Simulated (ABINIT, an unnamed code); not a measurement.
# Converging GW for RbCaH3 (Pm-3m) in ABINIT, part 2 of 2

What does each rung of G0W0 on RbCaH3 (Pm-3m) buy?

ABINIT 10.8.3.22 (patched build); LDA and many-body steps on it, plane waves. Known limits of the many-body steps: not at the basis limit; no spin-orbit coupling; coarse k mesh.

So far. Step 3 (Screening, 2×2×2 mesh, 30 bands, screening to 62.6 eV): Local fields lower ε∞ by 11 %. On a Γ-centred mesh this coarse the value itself is usually too large, while a short band sum pulls it down. Step 4 (30 bands, 62.6 eV): The gap on the mesh goes from 2.93 eV to 5.35 eV, a correction of +2.42 eV.

**6. 73 bands, 114.3 eV**

This step: G0W0 on LDA, plane waves, norm-conserving pseudopotentials.

Input file run.abi:

```
acell 3*1.0 Angstrom
rprim 
  4.547000000000 0.000000000000 0.000000000000
  0.000000000000 4.547000000000 0.000000000000
  0.000000000000 0.000000000000 4.547000000000
ntypat 3
znucl 37 20 1
natom 5
typat 1 2 3 3 3
xred 
  0.000000000000 0.000000000000 0.000000000000
  0.500000000000 0.500000000000 0.500000000000
  0.000000000000 0.500000000000 0.500000000000
  0.500000000000 0.000000000000 0.500000000000
  0.500000000000 0.500000000000 0.000000000000
pp_dirpath "pseudos"
pseudos "Rb.upf, Ca.upf, H.upf"
ecut 31
ngkpt 2 2 2
nshiftk 1
shiftk 0 0 0
kptopt 1
chksymbreak 0
istwfk *1
occopt 1
irdwfk 1
optdriver 4
nband 73
gwcalctyp 0
ecutsigx 31
symsigma 1
nkptgw 2
kptgw 
  0.5000000000 0.5000000000 0.0000000000
  0.0000000000 0.0000000000 0.0000000000
bdgw 
  10 14
  10 14
ecuteps 4.2
irdscr 1
ppmodel 1
indata_prefix "in"
outdata_prefix "out"
tmpdata_prefix "tmp"
```

Command:

```sh
> abinit run.abi > log
```

Numbers of over 12 decimals in the logs are rounded to 6 here.

Output:

```text
.Version 10.8.3.22 of ABINIT. v10.8.2 released Aug 2026.

 Symmetries : space group Pm -3 m (#221); Bravais cP (primitive cubic)
[... echo of the input left out ...]
== DATASET  1 ==================================================================
-   mpi_nproc: 1, omp_nthreads: -1 (-1 if OMP is not activated)

--- !DatasetInfo
iteration_state: {dtset: 1, }
dimensions: {natom: 5, nkpt: 4, mband: 73, nsppol: 1, nspinor: 1, nspden: 1, mpw: 5248, }
cutoff_energies: {ecut:  31.0, pawecutdg:  -1.0, }
electrons: {nelect:   2.20000000E+01, charge:   0.00000000E+00, occopt:   1.00000000E+00, tsmear:   1.00000000E-02, }

 SIGMA: Calculation of the GW corrections

 Based on a program developped by R.W. Godby, V. Olevano, G. Onida, and L. Reining.
 Incorporated in ABINIT by V. Olevano, G.-M. Rignanese, and M. Torrent.
.Using double precision arithmetic ; gwpc =  8

[... cell and pseudopotentials left out ...]
--------------------------------------------------------------------------------

 ==== K-mesh for the wavefunctions ====
 Number of points in the irreducible wedge :     4
[... list of points left out ...]
 Together with 48 symmetry operations and time-reversal symmetry
 yields     8 points in the full Brillouin Zone.

 ==== Q-mesh for screening function ====
 Number of points in the irreducible wedge :     4
[... list of points left out ...]
 Together with 48 symmetry operations and time-reversal symmetry
 yields     8 points in the full Brillouin Zone.

 vcoul_init : cutoff-mode = AUXILIARY_FUNCTION
 q-points for optical limit:   1
     1)      0.000010    0.000020    0.000030
 setmesh: FFT mesh size selected  =    45x   45x   45
          total number of points  =        91125

 Number of electrons calculated from density =   22.0000; Expected =   22.0000
[...]
number of omega for Sigma on real axis              0
 max omega for Sigma on real axis  [eV]           0.00
 zcut for avoiding poles [eV]                     0.10

 EPSILON^-1 parameters (SCR file):
 dimension of the eps^-1 matrix on file            251
 dimension of the eps^-1 matrix used               251
 number of plane-waves for wavefunctions          5185
 number of bands                                    73
 number of q-points in IBZ                           4
 number of frequencies                               2
 number of real frequencies                          1
 number of imag frequencies                          1

 matrix elements of self-energy operator (all in [eV])

 Perturbative Calculation

--- !SelfEnergy_ee
iteration_state: {dtset: 1, }
kpoint     : [   0.500,    0.500,    0.000, ]
spin       : 1
KS_gap     :    2.932
QP_gap     :    5.383
Delta_QP_KS:    2.451
data: !SigmaeeData |
     Band     E0 <VxcDFT>   SigX SigC(E0)      Z dSigC/dE  Sig(E)    E-E0       E
       10  -0.178 -10.559 -14.030   2.094   0.778  -0.285 -11.630  -1.071  -1.249
       11  -0.178 -10.559 -14.030   2.094   0.778  -0.285 -11.630  -1.071  -1.249
       12   2.754  -8.603  -3.729  -3.195   0.822  -0.217  -7.223   1.380   4.134
[...]
--- !SelfEnergy_ee
iteration_state: {dtset: 1, }
kpoint     : [   0.000,    0.000,    0.000, ]
spin       : 1
KS_gap     :    6.262
QP_gap     :    9.605
Delta_QP_KS:    3.343
data: !SigmaeeData |
     Band     E0 <VxcDFT>   SigX SigC(E0)      Z dSigC/dE  Sig(E)    E-E0       E
[...]
13   5.719 -13.158  -5.920  -4.019   0.781  -0.280 -10.644   2.514   8.233
       14   5.719 -13.158  -5.920  -4.019   0.781  -0.280 -10.644   2.514   8.233

== END DATASET(S) ==============================================================
================================================================================

 -outvars: echo values of variables after computation  --------
           etotal      0.0000000000E+00
            nband          73
             nkpt           4
          spgroup         221
 [... the other variables as echoed above ...]

 Calculation completed.
```

This step gave:

| Property | Result |
| --- | --- |
| G0W0 gap on the points computed | 5.383 eV |
| starting gap on the mesh | 2.932 eV |
| k of the valence top | 0.5, 0.5, 0 |
| k of the conduction bottom | 0.5, 0.5, 0 |
| Z at the valence top | 0.778 |
| Z at the conduction bottom | 0.822 |
| least direct G0W0 gap on the computed points | 5.383 eV |

Against G0W0 in ABINIT (2×2×2 mesh, 30 bands, screening to 62.6 eV, Godby-Needs plasmon pole), the gap moves by +0.028 eV.

**7. Screening, 2×2×2 mesh, 163 bands, screening to 176.9 eV**

This step: RPA screening on LDA, plane waves, norm-conserving pseudopotentials.

run.abi: that of step 6 with these lines changed.

```diff
@@ -26,17 +26,8 @@
 irdwfk 1
-optdriver 4
-nband 73
-gwcalctyp 0
-ecutsigx 31
-symsigma 1
-nkptgw 2
-kptgw 
-  0.5000000000 0.5000000000 0.0000000000
-  0.0000000000 0.0000000000 0.0000000000
-bdgw 
-  10 14
-  10 14
-ecuteps 4.2
-irdscr 1
-ppmodel 1
+optdriver 3
+nband 163
+ecuteps 6.5
+inclvkb 2
+awtr 1
+symchi 1
 indata_prefix "in"
```

Command:

```sh
> abinit run.abi > log
```

Output:

```text
.Version 10.8.3.22 of ABINIT. v10.8.2 released Aug 2026.

 Symmetries : space group Pm -3 m (#221); Bravais cP (primitive cubic)
[... echo of the input left out ...]
== DATASET  1 ==================================================================
-   mpi_nproc: 1, omp_nthreads: -1 (-1 if OMP is not activated)

--- !DatasetInfo
iteration_state: {dtset: 1, }
dimensions: {natom: 5, nkpt: 4, mband: 163, nsppol: 1, nspinor: 1, nspden: 1, mpw: 5248, }
cutoff_energies: {ecut:  31.0, pawecutdg:  -1.0, }
[...]
--------------------------------------------------------------------------------
[... chi0 elements left out ...]
 For q-point:  0.000010 0.000020 0.000030
  dielectric constant =   3.8088
  dielectric constant without local fields =   4.2918

  Average fulfillment of the sum rule on Im[epsilon] for q-point    1 :     79.25  [%]
[... wings left out ...]
  q-point number  2        q = ( 0.500000, 0.000000, 0.000000) [r.l.u.]
--------------------------------------------------------------------------------
[... chi0 elements left out ...]
  Average fulfillment of the sum rule on Im[epsilon] for q-point    2 :     82.98  [%]

 [... 2 further q-points ...]
```

This step gave:

* ε∞ with local fields, on this mesh, along the program's q direction: 3.809
* the same without local fields: 4.292
* plasma frequency: 17.96 eV
* plane waves in the screening matrix: 485

**8. 163 bands, 176.9 eV**

This step: G0W0 on LDA, plane waves, norm-conserving pseudopotentials.

run.abi: that of step 7 with these lines changed.

```diff
@@ -26,8 +26,17 @@
 irdwfk 1
-optdriver 3
+optdriver 4
 nband 163
+gwcalctyp 0
+ecutsigx 31
+symsigma 1
+nkptgw 2
+kptgw 
+  0.5000000000 0.5000000000 0.0000000000
+  0.0000000000 0.0000000000 0.0000000000
+bdgw 
+  10 14
+  10 14
 ecuteps 6.5
-inclvkb 2
-awtr 1
-symchi 1
+irdscr 1
+ppmodel 1
 indata_prefix "in"
```

Command:

```sh
> abinit run.abi > log
```

Output:

```text
.Version 10.8.3.22 of ABINIT. v10.8.2 released Aug 2026.

 Symmetries : space group Pm -3 m (#221); Bravais cP (primitive cubic)
[... echo of the input left out ...]
== DATASET  1 ==================================================================
-   mpi_nproc: 1, omp_nthreads: -1 (-1 if OMP is not activated)

--- !DatasetInfo
iteration_state: {dtset: 1, }
dimensions: {natom: 5, nkpt: 4, mband: 163, nsppol: 1, nspinor: 1, nspden: 1, mpw: 5248, }
cutoff_energies: {ecut:  31.0, pawecutdg:  -1.0, }
[...]
Band     E0 <VxcDFT>   SigX SigC(E0)      Z dSigC/dE  Sig(E)    E-E0       E
[...]
13   5.719 -13.158  -5.920  -4.379   0.776  -0.289 -10.940   2.218   7.937
       14   5.719 -13.158  -5.920  -4.379   0.776  -0.289 -10.940   2.218   7.937

== END DATASET(S) ==============================================================
================================================================================

 -outvars: echo values of variables after computation  --------
           etotal      0.0000000000E+00
            nband         163
             nkpt           4
          spgroup         221
 [... the other variables as echoed above ...]

 Calculation completed.
```

Numbers from this step:

- G0W0 gap on the points computed: 5.451 eV
- starting gap on the mesh: 2.932 eV
- k of the valence top: 0.5, 0.5, 0
- k of the conduction bottom: 0.5, 0.5, 0
- least direct G0W0 gap on the computed points: 5.451 eV

Against G0W0 in ABINIT (2×2×2 mesh, 73 bands, screening to 114.3 eV, Godby-Needs plasmon pole), the gap moves by +0.068 eV.

**9. The runs together**

| run | mesh | bands | screening cutoff (eV) | DFT gap (eV) | gap on the mesh (eV) | direct (eV) | ε∞ used |
| --- | --- | --- | --- | --- | --- | --- | --- |
| 30 bands, 62.6 eV | 2×2×2 | 30 | 62.6 | 2.932 | 5.355 | 5.355 | 3.79 |
| 73 bands, 114.3 eV | 2×2×2 | 73 | 114.3 | 2.932 | 5.383 | 5.383 | 3.80 |
| 163 bands, 176.9 eV | 2×2×2 | 163 | 176.9 | 2.932 | 5.451 | 5.451 | 3.81 |

**10. Summary of results**

```yaml
30_bands_62p6_ev: 5.355 eV
73_bands_114p3_ev: 5.383 eV
163_bands_176p9_ev: 5.451 eV
known_limits: not at the basis limit; no spin-orbit coupling; coarse k mesh
```

What this shows: From the first rung to the last the gap moves by +0.10 eV. The steps are not yet shrinking, so no limit is drawn. In the G0W0 runs levels were corrected at 2 k points alone, so a gap called «on the mesh» is the least over those, and an edge elsewhere would be missed. The 2×2×2 mesh is coarse for this cell, which bears on the long-range parts of exchange and screening. This is the ideal cubic cell; many perovskites, halides above all, are cubic only on average, and local tilts or off-centring can widen the gap. The many-body steps are scalar-relativistic: spin-orbit coupling is not in them.

[Paths, hosts, dates, memory and timing lines, banners, echoed tables and standing remarks are left out of the program output.]

[Logs are printed without paths, hosts, clocks, repeated set-up lines and the standing remarks that a program may print on its own settings, such as how far it seeks lower states.]

[Runs of the session that timed out or met a known fault of the program may be left out.]

[Hosts, paths, dates, database ids (printed as entryN), source tags and the programs' standing remarks are cut or masked in the printed files.]

[G0W0 gaps are taken among the corrected bands and points alone; a level outside them can change the order at an edge.]

[Where the unnamed code stands beside ABINIT at settings called matched, ABINIT's density can come from a denser mesh and the files from another edition; pairs whose starting gaps differed by over 0.03 eV were left out, so agreement reads better than it is.]
